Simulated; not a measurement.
# Monolayer H-MoTe2: surface electronic structure, part 4 of 4

Aim: the bands that angle-resolved photoemission would see on monolayer H-MoTe2, and the vacuum level.

Measurements to set the runs against:
- Band energy, valence band maximum at K minus valence band top at Gamma: 0.615 eV (ARPES (He I, 21.2 eV); pristine exfoliated monolayer, measured at 30-40 K). “Direct Measurement of the Electronic Structure and band gap nature of atomic-layer-thick 2H-MoTe2”, 2020, arxiv:2001.05894.
- Spin–orbit splitting, valence band spin splitting at K: 212 meV (ARPES, Gaussian fit of EDC; pristine exfoliated monolayer, measured at 30-40 K). “Direct Measurement of the Electronic Structure and band gap nature of atomic-layer-thick 2H-MoTe2”, 2020, arxiv:2001.05894.

DFT, PBEsol, plane-wave PAW, default files, scalar-relativistic (the session's first sound run).

So far, gap on the k-mesh (eV): step 3 (relaxing the atoms, PBEsol) 1.03; step 4 (bands by layer, PBEsol) 1.03; step 5 (with spin–orbit coupling, PBEsol spin-orbit) 0.893; step 6 (a slab without images along the normal, PBEsol) 1.03.

## 7. Spin texture

This step: DFT, PBEsol, plane-wave PAW, default files, with spin-orbit coupling.

With spinors each state has a spin direction, which spin-resolved photoemission measures; a small grid round the zone centre shows its winding.

input.yaml reads:

```yaml
crystal:
  lattice:
    - [3.5613831953, 3.0e-10, 0.0]
    - [-1.7806915979, 3.0842483196, 0.0]
    - [0.0, 0.0, 18.5831670417]
  atoms:
    - { symbol: Te, position: [0.6666666667, 0.3333333333, 0.5954355524] }
    - { symbol: Mo, position: [0.3333333333, 0.6666666667, 0.5000089243] }
    - { symbol: Te, position: [0.6666666667, 0.3333333333, 0.4045759693] }
kpoints:
  mp_grid: { grid: [12, 12, 1] }
  band_path:
    path:
      - [-0.2267247, -0.082987, 0.0]
      - [-0.1700435, -0.1113276, 0.0]
      - [-0.1133623, -0.1396682, 0.0]
      - [-0.0566812, -0.1680088, 0.0]
      - [0.0, -0.1963493, 0.0]
      - [0.0566812, -0.2246899, 0.0]
      # [... 73 more points ...]
      - [0.1700435, 0.1113276, 0.0]
      - [0.2267247, 0.082987, 0.0]
    npoints: 1
scf:
  occupations: { method: fermi_dirac, width: 0.02 }
  n_extra_bands: 16
hamiltonian:
  xc: pbesol
  pseudopotentials: { kind: paw_fr }
output:
  forces: true
  write_potential: true
  volumetric_format: []
  fatbands: true
magnetization:
  noncollinear: true
  spin_orbit: true
```

Started as:

```sh
$ dft run input.yaml --threads 2 --pin off --max-ram 4096MiB --backend cpu --events-out ev --progress --plain --runs-dir out
```

Numbers of over 12 decimals in the logs are rounded to 6 here.

Output:

```text
[...]
Crystal: 3 atoms, lattice volume = 204.121 Å³
Basis set: ecut = 420 eV, 3945 PW (Γ), exchange–correlation on 48×48×250 points (8 copies of the dense FFT grid, shifted against one another)
Bands: 62, of which v1, the nominal top of the filled ones, is band 46 counted from 1 (45 counted from 0)
Symmetry: 12 space group operations + 12 with time reversal
[...]
k-points: 19 of 144 (time reversal used)
Projection manifold: j_resolved (fully-relativistic pseudo-atomic orbitals)
[...]
SCF iter   1: F=—  HF=-18708.452453 eV  |F-HF|=—  |Δ(HF+E_count)|=         —  Δρ=3.16e-2  dr2=2.77e0  dr2_m=0.00e0 (ungated)  ethr=3.10e-3  |M|=0.00e0 ∫|m|=0.00e0 μB  |m|>n=0.0e0 m-floor=0.0e0 τ_xc=0.0e0  β_m=0.30  ⟨swp⟩=10.9  Hψ=7009  notcnv=0  defer=37
[...]
SCF iter   9: F=-18707.692520 eV  HF=-18707.692520 eV  |F-HF|=3.45e-9  |Δ(HF+E_count)|=  4.91e-10  Δρ=1.07e-6  dr2=5.36e-9  dr2_m=0.00e0 (ungated)  ethr=2.17e-10  |M|=0.00e0 ∫|m|=0.00e0 μB  |m|>n=0.0e0 m-floor=0.0e0 τ_xc=0.0e0  ⟨swp⟩=20.4  Hψ=10449  notcnv=0
SCF 1 converged in 9 iterations: F = -18707.692520 eV  dr2 = 5.36e-9
[...]
SCF converged after 9 iterations
Magnetization: |M| = 0.0000 μB,  M = (+0.0000, +0.0000, +0.0000) μB
Absolute magnetization: 0.0000 μB (∫|m|)
  site 0: m = (+0.0000, +0.0000, +0.0000) μB, |m| = 0.0000 μB  (R = 1.12 Å)
  site 1: m = (+0.0000, +0.0000, +0.0000) μB, |m| = 0.0000 μB  (R = 1.12 Å)
  site 2: m = (+0.0000, +0.0000, +0.0000) μB, |m| = 0.0000 μB  (R = 1.12 Å)
Free energy (F): -18707.692520 eV
[...]
Internal energy: -18707.692520 eV  (E = F + TS)
E sigma→0 (E₀):  -18707.692520 eV
Fermi energy:    1.852729 eV
[...]
--- Forces (eV/Å), atoms counted from 1 ---
  atom   1  Te    -0.00000000    -0.00000000     0.05861986
  atom   2  Mo     0.00000000     0.00000000     0.00000000
  atom   3  Te    -0.00000000    -0.00000000    -0.05861986
  max |Σ_I F_I| component: 9.25e-18 eV/Å
--- Band table (eV; the first three rows and the last of 19) ---
  k-point 0: bands = [... 42 lower, 0.4876, 0.4876, 0.9891, 0.9891, 4.0390, 4.0390, 4.3906, 4.3906, ... 12 higher]
  k-point 1: bands = [... 42 lower, 0.5425, 0.5425, 0.9754, 0.9754, 3.8572, 3.8572, 4.0309, 4.0309, ... 12 higher]
  k-point 2: bands = [... 42 lower, 0.5441, 0.5441, 0.8738, 0.8738, 3.3054, 3.3054, 3.4899, 3.4899, ... 12 higher]
  k-point 18: bands = [... 42 lower, -0.3478, -0.3220, 1.1871, 1.4077, 2.3011, 2.3347, 3.2785, 3.3419, ... 12 higher]
```

Run time: 2.5 min. Hardware: 2 threads of Intel Xeon Platinum 8375C at 2.90GHz (Ice Lake), shared host; peak memory 1.3 GiB; 5 min of CPU time.

Numbers from this step:

| Quantity | Value |
| --- | --- |
| free energy | -18707.6925 eV |
| Fermi energy | 1.853 eV |
| gap on the k-mesh | 0.8935 eV |
| ionisation potential, upper face | 4.886 eV |
| upper vacuum level less the lowest empty level (Kohn–Sham affinity) | 3.993 eV |
| ionisation potential, lower face | 4.886 eV |

Band 46 along the map's middle row and column:

| kx (1/Å) | ky (1/Å) | E (eV) | <σx> | <σy> | <σz> |
| --- | --- | --- | --- | --- | --- |
| 0.00 | -0.40 | -0.62 | -0.93 | 0.12 | 0.24 |
| 0.00 | -0.30 | -0.49 | 0.88 | -0.03 | 0.37 |
| 0.00 | -0.20 | -0.44 | 0.28 | -0.85 | 0.08 |
| 0.00 | -0.10 | -0.42 | 0.39 | -0.83 | -0.20 |
| -0.40 | 0.00 | -0.54 | 0.00 | 0.00 | -0.29 |
| -0.30 | 0.00 | -0.48 | 0.00 | 0.00 | -0.75 |
| -0.20 | 0.00 | -0.44 | 0.00 | 0.00 | -0.85 |
| -0.10 | 0.00 | -0.42 | 0.00 | 0.00 | -0.90 |
| 0.00 | 0.00 | -0.42 | 0.91 | 0.07 | -0.24 |
| 0.10 | 0.00 | -0.42 | 0.00 | 0.00 | 0.90 |
| 0.20 | 0.00 | -0.44 | 0.00 | 0.00 | 0.85 |
| 0.30 | 0.00 | -0.48 | 0.00 | 0.00 | 0.75 |
| 0.40 | 0.00 | -0.54 | 0.00 | 0.00 | 0.29 |
| 0.00 | 0.10 | -0.42 | 0.75 | 0.34 | -0.45 |
| 0.00 | 0.20 | -0.44 | 0.11 | -0.64 | 0.59 |
| 0.00 | 0.30 | -0.49 | -0.12 | -0.26 | 0.77 |
| 0.00 | 0.40 | -0.62 | -0.48 | -0.56 | 0.47 |

Over the map, band 46 has a mean tangential spin of +0.00, a mean radial spin of +0.01 and a mean |σz| of 0.71, mostly out of the plane. Bands are counted by energy, so a crossing mixes characters, and in degenerate pairs only the sum is defined.

## 8. Summary of results

```json
{
  "ionisation potential": "5.02 eV",
  "electron affinity (Kohn–Sham)": "3.99 eV"
}
```

What this shows: The valence top of monolayer H-MoTe2 lies 5.02 eV below the vacuum and the lowest empty level 3.99 eV without spin–orbit coupling (4.89 and 3.99 eV with it). The gap on the path is direct at K; with spin–orbit coupling it is direct at K, 0.89 eV. At 21.2 eV the valence spectrum has its highest listed peaks within 10.8 eV at 0.5 eV (Mo 4d), 1.3 eV (Mo 4d), 2.5 eV (Mo 4d) and 4.3 eV (Te 5p). At 1486.7 eV the valence spectrum has its highest listed peaks within 13 eV at 0.6 eV (Mo 4d), 1.3 eV (Te 5p), 2.6 eV (Te 5p), 3.2 eV (Te 5p) and 4.3 eV (Te 5p). The shell named is the one with most of the intensity, cross sections included, not always the one with most states there. In the main run, from 1486.7 eV towards hard X-rays the Te 5s share grows by 26 points, as its cross section falls more slowly with photon energy than those of the shells it gains on. With spin-orbit coupling on, the ionisation potential moves from 5.02 to 4.89 eV. With Coulomb interaction cut along the normal, the ionisation potential stays within 0.02 eV. Against experiment, the valence top at K less that at Γ, with spin–orbit coupling, is 0.42 eV here and 0.61 eV measured (“Direct Measurement of the Electronic Structure and band gap nature of atomic-layer-thick 2H-MoTe2”, 2020, arxiv:2001.05894), 0.20 eV lower in the calculation. Against experiment, the spin–orbit splitting of the valence top at K is 0.22 eV here and 0.21 eV measured (“Direct Measurement of the Electronic Structure and band gap nature of atomic-layer-thick 2H-MoTe2”, 2020, arxiv:2001.05894), alike to 0.05 eV. The in-plane lattice is the parent's, not this functional's own, and band edges are sensitive to such strain. The affinity uses the Kohn–Sham gap, which is too small, so the true affinity is lower and the true ionisation potential usually higher.

[Logs are printed without paths, hosts, clocks, repeated set-up lines and the standing remarks that a program may print on its own settings, such as how far it seeks lower states.]

[Hosts, paths, dates, database ids (printed as entryN), source tags and the programs' standing remarks are cut or masked in the printed files.]

[Maps of the electrostatic potential energy from the program leave out the sawtooth potential of an applied field or a dipole correction, so their vacuum need not be flat; work functions include it.]
